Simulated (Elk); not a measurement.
# KCrO2: cost and accuracy of the k mesh, part 2 of 2

Wanted: the cheapest choice of the k mesh that holds the magnetic results of KCrO2.

Elk 11.2.3 (patched build); PBEsol with U = 4.40 eV, J = 0.90 eV on Cr d (around mean field); all-electron APW+lo, Dirac cores, scalar-relativistic bands.

So far, largest spin moment in the muffin-tin sphere (μB): step 2 (rung 1 (mesh 2×2×2), start ferro +) 2.57; step 3 (k-mesh 4×4×4) 2.52.

### 4. Rung 3 (mesh 6×6×6), start ferro +

elk.in reads:

```
tasks
  0

xctype
  22

rgkmax
  7.0

nempty
  12

swidth
  0.005

reducebf
  0.6

epsengy
  1e-05

maxscl
  100

lmaxi
  3

spinpol
  .true.

sppath
  './'

avec
  2.87639937745 1.66068995488 11.27045258907
  -2.87639937745 1.66068995488 11.27045258907
  0.00000000000 -3.32137990977 11.27045258907

atoms
  3
  'K.in'
  1
  0.0000000000 0.0000000000 0.0000000000   0.000000 0.000000 0.000000
  'Cr.in'
  1
  0.5000000000 0.5000000000 0.5000000000   0.000000 0.000000 -0.300000
  'O.in'
  2
  0.2241000000 0.2241000000 0.2241000000   0.000000 0.000000 0.000000
  0.7759000000 0.7759000000 0.7759000000   0.000000 0.000000 0.000000

ngridk
  6 6 6

dft+u
  2 1
  2 2 0.161697 0.033074
```

Launch:

```
$ OMP_NUM_THREADS=4 elk
```

Numbers of over 12 decimals in the logs are rounded to 6 here.

The log of the run:

```text
Warning(gndstate): forces or DFT+U at lmaxo under 8 : 6
  [figures from our tests cut]: type lmaxo 8 and lmaxapw 10

--- INFO.OUT ---
┌─────────────────────────┐
│ Elk code version 11.2.3 │
└─────────────────────────┘

All units are atomic (Hartree, Bohr, etc.)

┌─────────────────────────────────────────────────┐
│ Ground-state run starting from atomic densities │
└─────────────────────────────────────────────────┘

Lattice vectors :
   2.876399377       1.660689955       11.27045259
  -2.876399377       1.660689955       11.27045259
[...]
error                       :   0.2673035923E-02

Moments :
 interstitial                :   0.2387754289
 muffin-tins
  species : 1 (K)
   atom 1                    :   0.4358971735E-02
  species : 2 (Cr)
   atom 1                    :    2.511984408
  species : 3 (O)
   atom 1                    :   0.1222862717
   atom 2                    :   0.1222862717
 total in muffin-tins        :    2.760915923
 total moment                :    2.999691352

┌──────────────────────────────┐
│ Self-consistent loop stopped │
└──────────────────────────────┘

Warning : forces or DFT+U at lmaxo under 8 : 6

Wrote STATE.OUT

[key lines of the parts left out:]
total energy                :     -1801.3438964687
```

Wall time 2 min (4 threads of Arm Neoverse V2, shared host); peak memory 0.3 GiB; 7.8 min of CPU time.

This step gave:

* magnetization: 3.000 μB
* final state: ferromagnetic
* largest moment: 2.512 μB

The largest moment is that of rung 2, at 2.4 times its CPU time.

### 5. Rung 4 (mesh 8×8×8), start ferro +

Edit elk.in of step 4 so:

```diff
@@ -52,3 +52,3 @@
 ngridk
-  6 6 6
+  8 8 8
```

Launch:

```
$ OMP_NUM_THREADS=4 elk
```

The log of the run:

```text
Warning(gndstate): forces or DFT+U at lmaxo under 8 : 6
  [figures from our tests cut]: type lmaxo 8 and lmaxapw 10

--- INFO.OUT ---
┌─────────────────────────┐
│ Elk code version 11.2.3 │
└─────────────────────────┘

All units are atomic (Hartree, Bohr, etc.)

┌─────────────────────────────────────────────────┐
│ Ground-state run starting from atomic densities │
└─────────────────────────────────────────────────┘

Lattice vectors :
   2.876399377       1.660689955       11.27045259
  -2.876399377       1.660689955       11.27045259
[...]
error                       :   0.2668341236E-02

Moments :
 interstitial                :   0.2386297409
 muffin-tins
  species : 1 (K)
   atom 1                    :   0.4353819711E-02
  species : 2 (Cr)
   atom 1                    :    2.511700195
  species : 3 (O)
   atom 1                    :   0.1225108469
   atom 2                    :   0.1225108469
 total in muffin-tins        :    2.761075709
 total moment                :    2.999705450

┌──────────────────────────────┐
│ Self-consistent loop stopped │
└──────────────────────────────┘

Warning : forces or DFT+U at lmaxo under 8 : 6

Wrote STATE.OUT

[key lines of the parts left out:]
total energy                :     -1801.3439221450
```

Elapsed: 4.3 min, on 4 threads; peak memory 0.32 GiB.

Numbers from this step:

- magnetization: 3.000 μB
- final state: ferromagnetic
- largest moment: 2.512 μB

The largest moment is that of rung 3, at 2.1 times its CPU time.

### 6. Rung 5 (mesh 10×10×10), start ferro +

Edit elk.in of step 5 so:

```diff
@@ -52,3 +52,3 @@
 ngridk
-  8 8 8
+  10 10 10
```

Launch:

```
$ OMP_NUM_THREADS=4 elk
```

The log of the run:

```text
Warning(gndstate): forces or DFT+U at lmaxo under 8 : 6
  [figures from our tests cut]: type lmaxo 8 and lmaxapw 10

--- INFO.OUT ---
┌─────────────────────────┐
│ Elk code version 11.2.3 │
└─────────────────────────┘

All units are atomic (Hartree, Bohr, etc.)

┌─────────────────────────────────────────────────┐
│ Ground-state run starting from atomic densities │
└─────────────────────────────────────────────────┘

Lattice vectors :
   2.876399377       1.660689955       11.27045259
  -2.876399377       1.660689955       11.27045259
[...]
error                       :   0.2664972181E-02

Moments :
 interstitial                :   0.2386241688
 muffin-tins
  species : 1 (K)
   atom 1                    :   0.4350269286E-02
  species : 2 (Cr)
   atom 1                    :    2.511706384
  species : 3 (O)
   atom 1                    :   0.1225148089
   atom 2                    :   0.1225148089
 total in muffin-tins        :    2.761086271
 total moment                :    2.999710440

┌──────────────────────────────┐
│ Self-consistent loop stopped │
└──────────────────────────────┘

Warning : forces or DFT+U at lmaxo under 8 : 6

Wrote STATE.OUT

[key lines of the parts left out:]
total energy                :     -1801.3439669689
```

Wall time 7.2 min (4 threads); peak memory 0.39 GiB.

Read from the output:

```yaml
magnetization: 3.000 μB
final_state: ferromagnetic
largest_moment: 2.512 μB
```

The largest moment is that of rung 4, at 1.7 times its CPU time.

### 7. The rungs together

Ladder, by row:

```
rung      mesh  state from the first start  moment, first (μB)  CPU time (s)
   1     2x2x2               ferromagnetic               2.573         70.02
   2     4x4x4               ferromagnetic               2.515         194.4
   3     6x6x6               ferromagnetic               2.512         465.3
   4     8x8x8               ferromagnetic               2.512         971.6
   5  10x10x10               ferromagnetic               2.512          1699
```

### 8. Summary of results

- range of the moment in the table, first start: 2.51 to 2.57 μB
- range of CPU time: 70 s to 28 min
- first rung from which all stay within 0.03 μB of the last: 2

**Reading.** From rung 2 on the result stays within 0.0038 μB of the last rung, inside the margin of 0.03 μB set for it, at 11 % of the last rung's cost. Only the parallel start was run, so no other order was compared. With a GGA and lmaxo under 10 this build's totals carry angular errors that reach some ten meV an atom in oxides, so smaller differences are in doubt.

[Logs and program files are shortened in this print: banners, set-up blocks, solver, clock and traceback lines can be left out without a mark of their own.]

[Logs are printed without paths, hosts, clocks, repeated set-up lines and the standing remarks that a program may print on its own settings, such as how far it seeks lower states.]

[Hosts, paths, dates, database ids (printed as entryN), source tags and the programs' standing remarks are cut or masked in the printed files.]

[Where a cell is said to come from a database of computed structures, the database is the Materials Project.]
